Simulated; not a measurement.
Computed results, one entry a study.

```xyz
3
Lattice="4.092 0.000 0.000 -2.046 3.544 0.000 0.000 0.000 5.353" Properties=species:S:1:pos:R:3 pbc="T T T" subject="Te2Pt (P-3m1): converging λ and the resistivity" method="DFT PBE, scalar-relativistic, plane waves, PAW" program="unnamed code" settings_of_one_run="cutoff 420 eV, 9×9×6 k-mesh, Methfessel-Paxton occupations, smearing width 0.2 eV, 12×12×8 scattering mesh, 3×3×2 q-mesh" cost="17 runs, 63 min in all on 8 threads of Arm Neoverse V1, shared host (the runs of this entry)" notes="The program’s warnings: phonon interpolation lacks quadrupole term. The resistivity is not converged: the component that moves most changes by 45 % between the two finest meshes at 300 K. No spin–orbit coupling, which matters for Pt. In the run quoted no mode is imaginary at the wavevectors of the 3×3×2 mesh; another run of the session found or stopped at an imaginary mode. Only scattering by harmonic phonons counts; impurities, grain boundaries and thermal expansion are left out." run="PBE, q 3×3×2, k 9×9×6, scattering 12×12×8 (k mesh 9×9×6)" coupling_constant_lambda="0.341" log_mean_phonon_energy_omega_log="11.0 meV" states_at_the_fermi_level="0.630 states/eV/spin/cell" resistivity_at_300_k="22.0, 22.0, 24.1 μΩ cm (xx, yy, zz)" drude_plasma_energy="4.30, 4.30, 4.09 eV (xx, yy, zz)" resistivity_times_mean_free_path="18.9, 18.9, 20.4 × 10⁻¹⁶ Ω m² (xx, yy, zz)" hall_coefficient_at_300_k="-62, -62, -61 (field along x, y, z) × 10⁻¹¹ m³/C" change_between_its_two_finest_scattering_meshes="λ 25 %, resistivity at 300 K 45 %" time_of_that_run="8.8 min"
Te    0.000    2.362    1.361
Te    2.046    1.181    3.992
Pt    0.000    0.000    0.000
```

[Logs are printed without paths, hosts, clocks, repeated set-up lines and the standing remarks that a program may print on its own settings, such as how far it seeks lower states.]

[Hosts, paths, dates, database ids (printed as entryN), source tags and the programs' standing remarks are cut or masked in the printed files.]
